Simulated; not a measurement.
# Free carriers and the phonons of GaP (F-43m), part 2 of 2

Aim: how far do free carriers move the optical modes of GaP (F-43m)?

DFT LDA, scalar-relativistic, plane waves, PAW; PAW set soft_1.

So far, gap on the k-mesh (eV): step 2 (bringing the structure to rest) 1.43. The relaxed cell has a = 5.391 Å (conventional setting).

### Step 5. Modes of this member: no carriers

The force constants come from the linear response of the density to a displacement.

The zone-centre modes follow for no carriers.

input.yaml reads:

```yaml
crystal:
  lattice:
    - [0.0, 2.6957056919, 2.6957056919]
    - [2.6957056919, 0.0, 2.6957056919]
    - [2.6957056919, 2.6957056919, 0.0]
  atoms:
    - { symbol: P, position: [0.75, 0.75, 0.75] }
    - { symbol: Ga, position: [0.0, 0.0, 0.0] }
kpoints:
  mp_grid: { grid: [30, 30, 30] }
hamiltonian:
  xc: lda
  pseudopotentials: { kind: paw, paw: { folder: soft_1 }, xc_functional: pbe }
scf:
  occupations: { method: fermi_dirac, width: 0.03 }
output:
  eigenvalues: true
phonons:
  method: dfpt
```

Run with:

```
dft run input.yaml --threads 8 --pin off --max-ram 16384MiB --backend cpu --events-out ev --progress --plain --runs-dir out
```

Numbers of over 12 decimals in the logs are rounded to 6 here.

The log of the run:

```text
zone centre: on kpoints.mp_grid the ground state, and the responses unless they are solved on pairs of k-points, stand on 1992 of the mesh's 27000 k-points, reduced under 8 symmetry operations, with k and −k counted as one. Each operation leaves every solved displacement unchanged or reverses it
[...]
Crystal: 2 atoms, lattice volume = 39.178 Å³
Basis set: ecut = 420 eV, 749 PW (Γ), exchange–correlation on 54×54×54 points (8 copies of the dense FFT grid, shifted against one another)
Bands: 13, of which v1, the nominal top of the filled ones, is band 9 counted from 1 (8 counted from 0)
Symmetry: 24 space group operations
k-points: 1992 of 27000 (irreducible under 8 space group operations, time reversal used)
[...]
SCF iter   1: F=—  HF=-4433.967841 eV  |F-HF|=—  |Δ(HF+E_count)|=         —  Δρ=4.49e-2  dr2=6.64e-1  ethr=3.10e-3  ⟨swp⟩=6.4  Hψ=181230  notcnv=0
[...]
SCF iter   9: F=-4433.772876 eV  HF=-4433.772876 eV  |F-HF|=9.09e-13  |Δ(HF+E_count)|=  6.37e-12  Δρ=2.18e-8  dr2=8.24e-14  ethr=1.00e-12  ⟨swp⟩=6.0  Hψ=109152  notcnv=0
SCF 1 converged in 9 iterations: F = -4433.772876 eV  dr2 = 8.24e-14
[...]
DFPT response loops at Γ: preconditioner auto → none (the input reference at scf.mixing.eps_inf says where Resta's filter doesn't serve); β = 0.50; Broyden in place of MSR1
SCF converged after 9 iterations
Free energy (F): -4433.772876 eV
[...]
Internal energy: -4433.772876 eV  (E = F + TS)
E sigma→0 (E₀):  -4433.772876 eV
Fermi energy:    7.937702 eV
[...]
--- Band table (eV; the first three rows and the last of 1992) ---
  k-point 0: bands = [... 5 lower, -5.5231, 7.2447, 7.2447, 7.2447, 9.1253, 11.0239, 11.0239, 11.0239]
  k-point 1: bands = [... 5 lower, -5.5079, 7.0502, 7.2246, 7.2246, 9.2571, 11.0466, 11.0544, 11.0544]
  k-point 2: bands = [... 5 lower, -5.4625, 6.5921, 7.1668, 7.1668, 9.5037, 11.1416, 11.1416, 11.1453]
  k-point 1991: bands = [... 5 lower, -2.2638, 0.4586, 3.4769, 3.6181, 11.7459, 12.0315, 13.3697, 13.4117]
--- Phonons (Γ-DFPT): 2 representative perturbations + reference, on 1992 of 27000 k-points (Σ response iterations 6) ---
  k mesh reduced under 8 symmetry operations, with k and −k counted as one. Each operation leaves every solved displacement unchanged or reverses it
  ASR residual: 2.340e-5 → 0.000e0 eV/Å²; symmetrization residual: 1.132e-6 eV/Å²
  ASR residual per site (eV/Å²): 4.77e-6 2.34e-5
  Γ frequencies (cm⁻¹): 0.00 0.00 0.00 364.96 364.96 364.96
  non-analytic LO–TO correction: not included (Born effective charges unavailable; polar crystals: no LO–TO splitting at Γ)
```

It took 54 s on 8 threads of Arm Neoverse V2, shared host; peak memory 2.9 GiB.

Numbers from this step:

| Property | Result |
| --- | --- |
| sum-rule residual before enforcement | 2.34e-5 eV/Å² |
| point group | -43m |
| highest optical mode at the zone centre (no LO-TO term) | 365.0 cm⁻¹ |
| lowest optical zone-centre mode | 365.0 cm⁻¹ |

Without the LO-TO term. Patterns of degenerate modes are one choice out of their space. Modes at Γ, with each element's share of the kinetic energy:

```csv
mode,frequency (cm⁻¹),symmetry,P %,Ga %
1,0.0,acoustic,31,69
2,0.0,acoustic,31,69
3,0.0,acoustic,31,69
4,365.0,T2,69,31
5,365.0,T2,69,31
6,365.0,T2,69,31
```

Displacements in mode 4 (365.0 cm⁻¹), the largest set to 1:
```
P1   0.00  1.00 -0.27
Ga2  0.00 -0.44  0.12
```

The optical mode without the LO-TO term lies at 365.0 cm⁻¹.

### Step 6. Ground state of a member: 15 × 10²⁰ holes per cm³

The cell of the neutral crystal is kept with 15 × 10²⁰ holes per cm³, balanced by a uniform background. The bands are sampled on 30×30×30 points with Fermi-Dirac filling of 0.03 eV.

Edit input.yaml of step 5 so:

```diff
@@ -8,2 +8,3 @@
     - { symbol: Ga, position: [0.0, 0.0, 0.0] }
+total_charge: 0.058768
 kpoints:
@@ -16,4 +17,4 @@
 output:
+  forces: true
+  stress: true
   eigenvalues: true
-phonons:
-  method: dfpt
```

The log of the run:

```text
[...]
Crystal: 2 atoms, lattice volume = 39.178 Å³
Basis set: ecut = 420 eV, 749 PW (Γ)
Bands: 13, of which v1, the nominal top of the filled ones, is band 9 counted from 1 (8 counted from 0)
Symmetry: 24 space group operations
[...]
k-points: 752 of 27000 (time reversal used)
[...]
--- Band table (eV; the first three rows and the last of 752) ---
  k-point 0: bands = [... 5 lower, -5.5336, 7.2218, 7.2218, 7.2218, 9.1154, 11.0328, 11.0328, 11.0328]
  k-point 1: bands = [... 5 lower, -5.5185, 7.0289, 7.2019, 7.2019, 9.2463, 11.0552, 11.0631, 11.0631]
  k-point 2: bands = [... 5 lower, -5.4731, 6.5734, 7.1447, 7.1447, 9.4930, 11.1497, 11.1497, 11.1523]
  k-point 751: bands = [... 5 lower, -2.2896, 0.4561, 3.4769, 3.6206, 11.7574, 12.0243, 13.3829, 13.4231]
[key lines of the parts left out:]
SCF converged after 8 iterations
Free energy (F): -4434.186500 eV
Fermi energy:    6.892943 eV
P = ⅓ Tr σ = 0.2815 GPa (2.815 kbar)
```

It took 5.8 s on 8 threads; peak memory 0.72 GiB; 42 s of CPU time.

The forces vanish by symmetry.

### Step 7. Zone-centre modes of the member: 15 × 10²⁰ holes per cm³

The zone-centre modes follow for 15 × 10²⁰ holes per cm³.

Edit input.yaml of step 6 so:

```diff
@@ -17,4 +17,4 @@
 output:
-  forces: true
-  stress: true
   eigenvalues: true
+phonons:
+  method: dfpt
```

The log of the run:

```text
[...]
Crystal: 2 atoms, lattice volume = 39.178 Å³
Basis set: ecut = 420 eV, 749 PW (Γ), exchange–correlation on 54×54×54 points (8 copies of the dense FFT grid, shifted against one another)
Bands: 13, of which v1, the nominal top of the filled ones, is band 9 counted from 1 (8 counted from 0)
Symmetry: 24 space group operations
k-points: 1992 of 27000 (irreducible under 8 space group operations, time reversal used)
[...]
k-point 1: bands = [... 5 lower, -5.5185, 7.0289, 7.2019, 7.2019, 9.2463, 11.0552, 11.0631, 11.0631]
  k-point 2: bands = [... 5 lower, -5.4731, 6.5734, 7.1447, 7.1447, 9.4930, 11.1497, 11.1497, 11.1523]
  k-point 1991: bands = [... 5 lower, -2.2896, 0.4560, 3.4769, 3.6206, 11.7574, 12.0243, 13.3829, 13.4231]
[...]
ASR residual: 1.292e-5 → 0.000e0 eV/Å²; symmetrization residual: 1.361e-6 eV/Å²
  ASR residual per site (eV/Å²): 1.29e-5 4.09e-6
  Γ frequencies (cm⁻¹): 0.00 0.00 0.00 342.44 342.44 342.44
[...]
[key lines of the parts left out:]
SCF converged after 11 iterations
Free energy (F): -4434.186500 eV
Fermi energy:    6.892930 eV
```

The job ended after 53 s (8 threads; peak memory 2.9 GiB).

This step gave:

```
sum-rule residual before enforcement                    : 1.29e-5 eV/Å²
highest optical mode at the zone centre (no LO-TO term) : 342.4 cm⁻¹
lowest optical zone-centre mode                         : 342.4 cm⁻¹
```

Without the LO-TO term. Patterns of degenerate modes are one choice out of their space. The modes at Γ (shares of kinetic energy by element, %):

```csv
mode,frequency (cm⁻¹),symmetry,P %,Ga %
1,0.0,acoustic,31,69
2,0.0,acoustic,31,69
3,0.0,acoustic,31,69
4,342.4,T2,69,31
5,342.4,T2,69,31
6,342.4,T2,69,31
```

The optical mode without the LO-TO term lies at 342.4 cm⁻¹.

### Step 8. A check on a coarser mesh: 2 × 10²⁰ holes per cm³

To see what the mesh is worth, the run for 2 × 10²⁰ holes per cm³ is repeated on 24×24×24 points.

Edit input.yaml of step 7 so:

```diff
@@ -8,5 +8,5 @@
     - { symbol: Ga, position: [0.0, 0.0, 0.0] }
-total_charge: 0.058768
+total_charge: 0.007836
 kpoints:
-  mp_grid: { grid: [30, 30, 30] }
+  mp_grid: { grid: [24, 24, 24] }
 hamiltonian:
```

The log of the run:

```text
[...]
Crystal: 2 atoms, lattice volume = 39.178 Å³
Basis set: ecut = 420 eV, 749 PW (Γ), exchange–correlation on 54×54×54 points (8 copies of the dense FFT grid, shifted against one another)
Bands: 13, of which v1, the nominal top of the filled ones, is band 9 counted from 1 (8 counted from 0)
Symmetry: 24 space group operations
k-points: 1063 of 13824 (irreducible under 8 space group operations, time reversal used)
[...]
k-point 1: bands = [... 5 lower, -5.5009, 6.9499, 7.2103, 7.2103, 9.3159, 11.0628, 11.0724, 11.0724]
  k-point 2: bands = [... 5 lower, -5.4301, 6.3128, 7.1230, 7.1230, 9.6023, 11.2039, 11.2039, 11.2445]
  k-point 1062: bands = [... 5 lower, -2.2661, 0.4610, 3.4677, 3.6112, 11.8459, 12.1491, 13.2454, 13.3047]
[...]
ASR residual: 7.936e-5 → 0.000e0 eV/Å²; symmetrization residual: 2.150e-6 eV/Å²
  ASR residual per site (eV/Å²): 2.36e-5 7.94e-5
  Γ frequencies (cm⁻¹): 0.00 0.00 0.00 355.63 355.63 355.63
[...]
[key lines of the parts left out:]
SCF converged after 11 iterations
Free energy (F): -4433.829406 eV
Fermi energy:    7.159681 eV
```

Run time: 28 s. Hardware: 8 threads; peak memory 1.7 GiB; 3.3 min of CPU time.

Numbers from this step:

```
sum-rule residual before enforcement                    : 7.94e-5 eV/Å²
highest optical mode at the zone centre (no LO-TO term) : 355.6 cm⁻¹
lowest optical zone-centre mode                         : 355.6 cm⁻¹
```

The highest mode comes at 355.6 cm⁻¹, against 354.8 cm⁻¹ on 30×30×30 points.

### Step 9. A check on a coarser mesh: 10 × 10²⁰ holes per cm³

To see what the mesh is worth, the run for 10 × 10²⁰ holes per cm³ is repeated on 24×24×24 points.

Edit input.yaml of step 8 so:

```diff
@@ -8,3 +8,3 @@
     - { symbol: Ga, position: [0.0, 0.0, 0.0] }
-total_charge: 0.007836
+total_charge: 0.039178
 kpoints:
```

The log of the run:

```text
[...]
Crystal: 2 atoms, lattice volume = 39.178 Å³
Basis set: ecut = 420 eV, 749 PW (Γ), exchange–correlation on 54×54×54 points (8 copies of the dense FFT grid, shifted against one another)
Bands: 13, of which v1, the nominal top of the filled ones, is band 9 counted from 1 (8 counted from 0)
Symmetry: 24 space group operations
k-points: 1063 of 13824 (irreducible under 8 space group operations, time reversal used)
[...]
k-point 1: bands = [... 5 lower, -5.5066, 6.9388, 7.1982, 7.1982, 9.3100, 11.0673, 11.0769, 11.0769]
  k-point 2: bands = [... 5 lower, -5.4358, 6.3035, 7.1113, 7.1113, 9.5972, 11.2081, 11.2081, 11.2474]
  k-point 1062: bands = [... 5 lower, -2.2800, 0.4596, 3.4678, 3.6125, 11.8517, 12.1436, 13.2540, 13.3110]
[...]
ASR residual: 2.607e-5 → 0.000e0 eV/Å²; symmetrization residual: 2.241e-6 eV/Å²
  ASR residual per site (eV/Å²): 2.61e-5 1.44e-6
  Γ frequencies (cm⁻¹): 0.00 0.00 0.00 344.73 344.73 344.73
[...]
[key lines of the parts left out:]
SCF converged after 11 iterations
Free energy (F): -4434.050612 eV
Fermi energy:    6.980285 eV
```

The job ended after 29 s (8 threads; peak memory 1.7 GiB; 3.2 min of CPU time).

This step gave:

- sum-rule residual before enforcement: 2.61e-5 eV/Å²
- highest optical mode at the zone centre (no LO-TO term): 344.7 cm⁻¹
- lowest optical zone-centre mode: 344.7 cm⁻¹

The highest mode comes at 344.7 cm⁻¹, against 346.0 cm⁻¹ on 30×30×30 points.

### Step 10. The series together

The members are set side by side, also those not shown above.

Electrons count positive and holes negative; without the LO-TO term; modes are tracked from the neutral crystal by their patterns, and those within 0.3 cm⁻¹ of each other stand once; the cell of the neutral crystal is kept and the atoms are relaxed where symmetry leaves them free; all runs use 30×30×30 k points and Fermi-Dirac smearing of 0.03 eV. Optical modes along the series:

```csv
carriers (10²⁰ cm⁻³),mode 4 T2 (cm⁻¹)
-15,342.4
-10,346
-6,348.7
-4,350.6
-2,354.8
-1,358.3
0,365
```

### Step 11. What came out

```yaml
members: 7
mode: mode 4 T2
its_frequency_without_carriers: 364.96 cm⁻¹
its_frequency_at_minus_15_x_1e20_cm_minus3: 342.44 cm⁻¹
```

What this shows: At 15 × 10²⁰ holes per cm³ the optical mode has moved by -22.52 cm⁻¹ from 364.96 cm⁻¹. At 2 and 10 × 10²⁰ cm⁻³ the coarser mesh moves the optical modes by up to 1.29 cm⁻¹, a measure of the error left by the mesh there. The response is adiabatic: the carriers follow the ions at once. Where they cannot, as for a zone-centre mode faster than their scattering, measured shifts differ, and line shapes are not given here. A static distortion lets holes move between the bands that it splits, which a fast mode allows only in part, so this softening can be well above the one seen in Raman spectra. The background stands for dopants without their size, scattering or local bonds, and the cell is that of the neutral crystal, although carriers also change the volume at rest, which would shift the modes as well. Spin-orbit coupling, which splits the valence bands that hold the holes, is left out. In a polar crystal the carriers also screen the field of the longitudinal modes, often the largest effect; only modes without that field are treated here. These are harmonic frequencies of a static lattice, with warm electrons: anharmonic shifts, linewidths and thermal expansion are left out. The PAW files were made for PBE; the program adapts parts of them to the functional of the run, but their partial waves stay those of PBE, an approximation that was not tested in this session. Only the zone centre was solved, so an instability at another wavevector cannot show here.

[Logs are printed without paths, hosts, clocks, repeated set-up lines and the standing remarks that a program may print on its own settings, such as how far it seeks lower states.]

[Hosts, paths, dates, database ids (printed as entryN), source tags and the programs' standing remarks are cut or masked in the printed files.]
